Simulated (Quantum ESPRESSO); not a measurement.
**Fixed-spin-moment curve of Mn3SnN**

How stiff is the total moment of Mn3SnN, and does E(M) have further minima?

Method: PBE; plane waves with GBRV 1.5 PBE potentials, no spin-orbit coupling, in Quantum ESPRESSO 7.5.

## (1) Starting point

Symmetry: Pm-3m, No. 221, cubic system. Conventional cell: a = 4.060 Å, b = 4.060 Å, c = 4.060 Å, α = 90.00°, β = 90.00°, γ = 90.00°. Mn has 2 N at 2.03 Å nearest. Nearest to Sn lie 12 Mn at 2.87 Å. Nearest to N lie 6 Mn at 2.03 Å. Farther neighbours and most contacts between anions are not listed.

The cell comes from the Crystallography Open Database.

## (2) No moment imposed

ASE passes magmoms on as starting_magnetization. pw.x reads values of 1 or more as Bohr magnetons; where all are smaller, it reads them as fractions of the valence charge.

Contents of pw.py:

```python
from ase import Atoms
from ase.calculators.espresso import Espresso, EspressoProfile

atoms = Atoms(['Mn', 'Mn', 'Mn', 'Sn', 'N'],
    cell=[[4.06, 0.0, 0.0],
         [0.0, 4.06, 0.0],
         [0.0, 0.0, 4.06]],
    scaled_positions=[[0.0, 0.5, 0.5],
         [0.5, 0.0, 0.5],
         [0.5, 0.5, 0.0],
         [0.0, 0.0, 0.0],
         [0.5, 0.5, 0.5]],
    pbc=True,
    magmoms=[3.5, 3.5, 3.5, 0.0, 0.0])
input_data = {
    'control': {'calculation': 'scf', 'prefix': 'pwscf', 'outdir': './tmp', 'disk_io': 'nowf', 'tprnfor': True, 'tstress': True},
    'system': {'ecutwfc': 40.0, 'ecutrho': 280.0, 'nbnd': 47, 'occupations': 'smearing', 'smearing': 'fd', 'degauss': 0.00367493, 'nspin': 2},
    'electrons': {'conv_thr': 1e-08, 'electron_maxstep': 150, 'mixing_beta': 0.3},
}
atoms.calc = Espresso(
    profile=EspressoProfile(command='mpirun -n 2 pw.x -nk 2', pseudo_dir='pseudo'),
    pseudopotentials={'Mn': 'mn_pbe_v1.5.uspp.F.UPF', 'Sn': 'sn_pbe_v1.4.uspp.F.UPF', 'N': 'n_pbe_v1.2.uspp.F.UPF'},
    input_data=input_data,
    kpts=(8, 8, 8),
    koffset=(0, 0, 0))
atoms.get_potential_energy()
energy = atoms.calc.results['free_energy']
print(f'free energy: {energy:.6f} eV')
print('site moments (muB):', atoms.get_magnetic_moments().round(3))
```

Contents of espresso.pwi:

```
&CONTROL
   calculation      = 'scf'
   tstress          = .true.
   tprnfor          = .true.
   outdir           = './tmp'
   prefix           = 'pwscf'
   disk_io          = 'nowf'
   pseudo_dir       = 'pseudo'
/
&SYSTEM
   nbnd             = 47
   ecutwfc          = 40.0
   ecutrho          = 280.0
   occupations      = 'smearing'
   degauss          = 0.00367493
   smearing         = 'fd'
   nspin            = 2
   starting_magnetization(1) = 3.5
   starting_magnetization(2) = 0.0
   starting_magnetization(3) = 0.0
   ntyp             = 3
   nat              = 5
   ibrav            = 0
/
&ELECTRONS
   electron_maxstep = 150
   conv_thr         = 1e-08
   mixing_beta      = 0.3
/
&IONS
/
&CELL
/
&FCP
/
&RISM
/
ATOMIC_SPECIES
Mn  54.938044 mn_pbe_v1.5.uspp.F.UPF
Sn  118.71 sn_pbe_v1.4.uspp.F.UPF
N  14.007 n_pbe_v1.2.uspp.F.UPF

K_POINTS automatic
8 8 8  0 0 0

CELL_PARAMETERS angstrom
4.06000000000000 0.00000000000000 0.00000000000000
0.00000000000000 4.06000000000000 0.00000000000000
0.00000000000000 0.00000000000000 4.06000000000000

ATOMIC_POSITIONS angstrom
Mn  0.0000000000 2.0300000000 2.0300000000  
Mn  2.0300000000 0.0000000000 2.0300000000  
Mn  2.0300000000 2.0300000000 0.0000000000  
Sn  0.0000000000 0.0000000000 0.0000000000  
N  2.0300000000 2.0300000000 2.0300000000
```

Command:

```
$ OMP_NUM_THREADS=1 python3 pw.py > pw.log
```

The log of the run:

```text
free energy: -11061.765638 eV
site moments (muB): [ 2.532  2.532  2.532 -0.112 -0.064]

--- espresso.pwo ---
Program PWSCF v.7.5 starts

Warning: card &CELL ignored
Warning: card &FCP ignored
Warning: card &RISM ignored

     Message from routine setup:
     using ibrav=0 with symmetry is DISCOURAGED, use correct ibrav instead

     K-points division:     npool     =       2
     Subspace diagonalization in iterative solution of the eigenvalue problem:

     G-vector sticks info
     --------------------
     sticks:   dense  smooth     PW     G-vecs:    dense   smooth      PW
     Sum        1313     749    233                35729    15515    2601

     Using Slab Decomposition

     bravais-lattice index     =            0
     lattice parameter (alat)  =       7.6723  a.u.
     unit-cell volume          =     451.6216 (a.u.)^3
     number of atoms/cell      =            5
     number of atomic types    =            3
     number of electrons       =        64.00
     number of Kohn-Sham states=           47
     kinetic-energy cutoff     =      40.0000  Ry
     charge density cutoff     =     280.0000  Ry
     scf convergence threshold =      1.0E-08
     mixing beta               =       0.3000
     number of iterations used =            8  plain     mixing
     Exchange-correlation= SLA  PW   PBE  PBE
                           (   1   4   3   4   0   0   0)

     celldm(1)=   7.672288  celldm(2)=   0.000000  celldm(3)=   0.000000
     celldm(4)=   0.000000  celldm(5)=   0.000000  celldm(6)=   0.000000

     crystal axes: (cart. coord. in units of alat)
               a(1) = (   1.000000   0.000000   0.000000 )
               a(2) = (   0.000000   1.000000   0.000000 )
               a(3) = (   0.000000   0.000000   1.000000 )

     reciprocal axes: (cart. coord. in units 2 pi/alat)
               b(1) = (  1.000000  0.000000  0.000000 )
               b(2) = (  0.000000  1.000000  0.000000 )
               b(3) = (  0.000000  0.000000  1.000000 )

     PseudoPot. # 1 for Mn read from file:
     mn_pbe_v1.5.uspp.F.UPF
     Pseudo is Ultrasoft + core correction, Zval = 15.0
     Generated by new atomic code, or converted to UPF format
     Using radial grid of  859 points,  6 beta functions with:
                l(1) =   0
                l(2) =   0
                l(3) =   1
                l(4) =   1
                l(5) =   2
                l(6) =   2
     Q(r) pseudized with  8 coefficients,  rinner =    0.950   0.950   0.950
                                                       0.950   0.950

     PseudoPot. # 2 for Sn read from file:
     sn_pbe_v1.4.uspp.F.UPF
     Pseudo is Ultrasoft + core correction, Zval = 14.0
     Generated by new atomic code, or converted to UPF format
     Using radial grid of  891 points,  6 beta functions with:
                l(1) =   0
                l(2) =   0
                l(3) =   1
                l(4) =   1
                l(5) =   2
                l(6) =   2
     Q(r) pseudized with  8 coefficients,  rinner =    1.350   1.350   1.350
                                                       1.350   1.350

     PseudoPot. # 3 for N  read from file:
     n_pbe_v1.2.uspp.F.UPF
     Pseudo is Ultrasoft + core correction, Zval =  5.0
     Generated by new atomic code, or converted to UPF format
     Using radial grid of  729 points,  4 beta functions with:
                l(1) =   0
                l(2) =   0
                l(3) =   1
                l(4) =   1
     Q(r) pseudized with  8 coefficients,  rinner =    0.900   0.900   0.900

     atomic species   valence    mass     pseudopotential
     Mn               15.00    54.93804     Mn( 1.00)
     Sn               14.00   118.71000     Sn( 1.00)
     N                 5.00    14.00700     N ( 1.00)

     Starting magnetic structure
     atomic species   magnetization
     Mn              0.233
     Sn              0.000
     N               0.000

     48 Sym. Ops., with inversion, found

   Cartesian axes

     site n.     atom                  positions (alat units)
         1        Mn     tau(   1) = (   0.0000000   0.5000000   0.5000000  )
         2        Mn     tau(   2) = (   0.5000000   0.0000000   0.5000000  )
         3        Mn     tau(   3) = (   0.5000000   0.5000000   0.0000000  )
         4        Sn     tau(   4) = (   0.0000000   0.0000000   0.0000000  )
         5        N      tau(   5) = (   0.5000000   0.5000000   0.5000000  )

     number of k points=    35  Fermi-Dirac smearing, width (Ry)=  0.0037
                       cart. coord. in units 2pi/alat
        k(    1) = (   0.0000000   0.0000000   0.0000000), wk =   0.0019531
        k(    2) = (   0.0000000   0.0000000   0.1250000), wk =   0.0117188
        k(    3) = (   0.0000000   0.0000000   0.2500000), wk =   0.0117188
        k(    4) = (   0.0000000   0.0000000   0.3750000), wk =   0.0117188
        k(    5) = (   0.0000000   0.0000000  -0.5000000), wk =   0.0058594
        [... 30 further k-points ...]

     Dense  grid:    35729 G-vectors     FFT dimensions: (  45,  45,  45)

     Smooth grid:    15515 G-vectors     FFT dimensions: (  32,  32,  32)

     Check: negative core charge=   -0.000048
     Generating pointlists ...
     new r_m :   0.2063 (alat units)  1.5824 (a.u.) for type    1
     new r_m :   0.2917 (alat units)  2.2379 (a.u.) for type    2
     new r_m :   0.2063 (alat units)  1.5824 (a.u.) for type    3

     Initial potential from superposition of free atoms

     starting charge      61.4997, renormalised to      64.0000
     Starting wfcs are   52 randomized atomic wfcs

     Self-consistent Calculation

     iteration #  1     ecut=    40.00 Ry     beta= 0.30
     Davidson diagonalization with overlap
     ethr =  1.00E-02,  avg # of iterations =  3.0

     total energy              =    -810.96910868 Ry
     estimated scf accuracy    <       8.22654784 Ry

     total magnetization       =     4.95 Bohr mag/cell
     absolute magnetization    =     5.38 Bohr mag/cell

     iteration #  2     ecut=    40.00 Ry     beta= 0.30
     Davidson diagonalization with overlap
     ethr =  1.00E-02,  avg # of iterations =  2.5

     total energy              =    -812.65430048 Ry
     estimated scf accuracy    <       2.61070409 Ry

     total magnetization       =     7.43 Bohr mag/cell
     absolute magnetization    =     8.07 Bohr mag/cell

     iteration #  3     ecut=    40.00 Ry     beta= 0.30
     Davidson diagonalization with overlap
     ethr =  4.08E-03,  avg # of iterations =  1.4

     total energy              =    -813.00084520 Ry
     estimated scf accuracy    <       0.08355089 Ry

     total magnetization       =     8.07 Bohr mag/cell
     absolute magnetization    =     8.56 Bohr mag/cell

     [... further iterations left out ...]

     iteration # 11     ecut=    40.00 Ry     beta= 0.30
     Davidson diagonalization with overlap
     ethr =  1.05E-08,  avg # of iterations =  2.1

     total energy              =    -813.02484859 Ry
     estimated scf accuracy    <       0.00000520 Ry

     total magnetization       =     8.38 Bohr mag/cell
     absolute magnetization    =     8.96 Bohr mag/cell

     iteration # 12     ecut=    40.00 Ry     beta= 0.30
     Davidson diagonalization with overlap
     ethr =  8.13E-09,  avg # of iterations =  1.5

     total energy              =    -813.02484945 Ry
     estimated scf accuracy    <       0.00000055 Ry

     total magnetization       =     8.39 Bohr mag/cell
     absolute magnetization    =     8.97 Bohr mag/cell

     iteration # 13     ecut=    40.00 Ry     beta= 0.30
     Davidson diagonalization with overlap
     ethr =  8.63E-10,  avg # of iterations =  2.4

     total energy              =    -813.02484962 Ry
     estimated scf accuracy    <       0.00000003 Ry

     total magnetization       =     8.39 Bohr mag/cell
     absolute magnetization    =     8.97 Bohr mag/cell

     iteration # 14     ecut=    40.00 Ry     beta= 0.30
     Davidson diagonalization with overlap
     ethr =  3.95E-11,  avg # of iterations =  2.9

     Magnetic moment per site  (integrated on atomic sphere of radius R)
     atom   1 (R=0.206)  charge= 12.2454  magn=  2.5321
     atom   2 (R=0.206)  charge= 12.2454  magn=  2.5321
     atom   3 (R=0.206)  charge= 12.2454  magn=  2.5321
     atom   4 (R=0.292)  charge= 11.9099  magn= -0.1124
     atom   5 (R=0.206)  charge=  4.4105  magn= -0.0635

     End of self-consistent calculation

     [... lines left out ...]
     the Fermi energy is    15.8114 ev

!    total energy              =    -813.02484968 Ry
     estimated scf accuracy    <          6.6E-09 Ry
     smearing contrib. (-TS)   =      -0.00464819 Ry
     internal energy E=F+TS    =    -813.02020149 Ry

     The total energy is F=E-TS. E is the sum of the following terms:
     one-electron contribution =    -346.67731421 Ry
     hartree contribution      =     211.86449582 Ry
     xc contribution           =    -128.43132207 Ry
     ewald contribution        =    -549.77606103 Ry

     total magnetization       =     8.40 Bohr mag/cell
     absolute magnetization    =     8.97 Bohr mag/cell

     convergence has been achieved in  14 iterations

     Forces acting on atoms (cartesian axes, Ry/au):

     atom    1 type  1   force =     0.00000000    0.00000000    0.00000000
     atom    2 type  1   force =     0.00000000    0.00000000    0.00000000
     atom    3 type  1   force =     0.00000000    0.00000000    0.00000000
     atom    4 type  2   force =     0.00000000    0.00000000    0.00000000
     atom    5 type  3   force =     0.00000000    0.00000000    0.00000000

     Total force =     0.000000     Total SCF correction =     0.000000

     Computing stress (Cartesian axis) and pressure

          total   stress  (Ry/bohr**3)                   (kbar)     P=      -54.30
  -0.00036910   0.00000000   0.00000000          -54.30        0.00        0.00
   0.00000000  -0.00036910   0.00000000            0.00      -54.30        0.00
   0.00000000   0.00000000  -0.00036910            0.00        0.00      -54.30

=------------------------------------------------------------------------------=
   JOB DONE.
=------------------------------------------------------------------------------=
```

Wall time 49 s (2 MPI ranks of Intel Xeon at 2.60GHz (Ice Lake), shared host); peak memory 0.46 GiB.

Spin moment in the atom's sphere by atom:

```csv
atom,spin moment in the atom's sphere (μB)
Mn1,2.53
Mn2,2.53
Mn3,2.53
Sn4,-0.11
N5,-0.06
```

Numbers from this step:

* smearing term TS: 0.06324 eV
* pressure: -5.430 GPa
* magnetization: 8.395 μB
* absolute magnetization: 8.972 μB
* final state: ferromagnetic

## (3) Moment fixed at 0 μB

The two spin channels are filled to separate Fermi energies, so that the total moment meets the target. Half of the up one less the down one is the slope dE/dM.

Edit pw.py of step 2 so:

```diff
@@ -13,6 +13,6 @@
     pbc=True,
-    magmoms=[3.5, 3.5, 3.5, 0.0, 0.0])
+    magmoms=[0.175, 0.175, 0.175, 0.0, 0.0])
 input_data = {
     'control': {'calculation': 'scf', 'prefix': 'pwscf', 'outdir': './tmp', 'disk_io': 'nowf', 'tprnfor': True, 'tstress': True},
-    'system': {'ecutwfc': 40.0, 'ecutrho': 280.0, 'nbnd': 47, 'occupations': 'smearing', 'smearing': 'fd', 'degauss': 0.00367493, 'nspin': 2},
+    'system': {'ecutwfc': 40.0, 'ecutrho': 280.0, 'nbnd': 48, 'occupations': 'smearing', 'smearing': 'fd', 'degauss': 0.00367493, 'nspin': 2, 'tot_magnetization': 0.0},
     'electrons': {'conv_thr': 1e-08, 'electron_maxstep': 150, 'mixing_beta': 0.3},
```

Edit espresso.pwi of step 2 so:

```diff
@@ -10,3 +10,4 @@
 &SYSTEM
-   nbnd             = 47
+   nbnd             = 48
+   tot_magnetization = 0.0
    ecutwfc          = 40.0
@@ -17,3 +18,3 @@
    nspin            = 2
-   starting_magnetization(1) = 3.5
+   starting_magnetization(1) = 0.175
    starting_magnetization(2) = 0.0
```

Command:

```
$ OMP_NUM_THREADS=1 python3 pw.py > pw.log
```

The log of the run:

```text
     [... lines left out ...]
free energy: -11060.987436 eV
site moments (muB): [ 0.  0.  0. -0. -0.]
--- espresso.pwo ---
Program PWSCF v.7.5 starts
     [... lines left out ...]
     number of atoms/cell      =            5
     [... lines left out ...]
     number of electrons       =        64.00 (up:  32.00, down:  32.00)
     number of Kohn-Sham states=           48
     kinetic-energy cutoff     =      40.0000  Ry
     charge density cutoff     =     280.0000  Ry
     scf convergence threshold =      1.0E-08
     [... lines left out ...]
     48 Sym. Ops., with inversion, found
     [... lines left out ...]
     number of k points=    35  Fermi-Dirac smearing, width (Ry)=  0.0037
     [... lines left out ...]
     iteration # 18     ecut=    40.00 Ry     beta= 0.30
     [... lines left out ...]
     Magnetic moment per site  (integrated on atomic sphere of radius R)
     atom   1 (R=0.206)  charge= 12.2245  magn=  0.0001
     atom   2 (R=0.206)  charge= 12.2245  magn=  0.0001
     atom   3 (R=0.206)  charge= 12.2245  magn=  0.0001
     atom   4 (R=0.292)  charge= 11.8479  magn= -0.0000
     atom   5 (R=0.206)  charge=  4.3731  magn= -0.0000
     [... lines left out ...]
     the spin up/dw Fermi energies are    15.3384   15.3388 ev
!    total energy              =    -812.96765284 Ry
     estimated scf accuracy    <          6.1E-09 Ry
     smearing contrib. (-TS)   =      -0.00678538 Ry
     [... lines left out ...]
     total magnetization       =     0.00 Bohr mag/cell
     absolute magnetization    =     0.00 Bohr mag/cell
     convergence has been achieved in  18 iterations
     [... lines left out ...]
     Total force =     0.000000     Total SCF correction =     0.000000
     [... lines left out ...]
          total   stress  (Ry/bohr**3)                   (kbar)     P=     -255.29
     [... lines left out ...]
```

Wall time 61 s (2 MPI ranks); peak memory 0.46 GiB; 2 min of CPU time.

Numbers from this step:

```yaml
magnetization: 0 μB
absolute_magnetization: 0 μB
half_the_difference_of_the_two_fermi_energies: -0.2 meV
largest_moment: 0 μB
```

(Continued in part 2 of 2.)

[Logs and program files are shortened in this print: banners, set-up blocks, solver, clock and traceback lines can be left out without a mark of their own.]

[Logs are printed without paths, hosts, clocks, repeated set-up lines and the standing remarks that a program may print on its own settings, such as how far it seeks lower states.]

[Hosts, paths, dates, database ids (printed as entryN), source tags and the programs' standing remarks are cut or masked in the printed files.]

[Where a cell is said to come from a database of computed structures, the database is the Materials Project.]
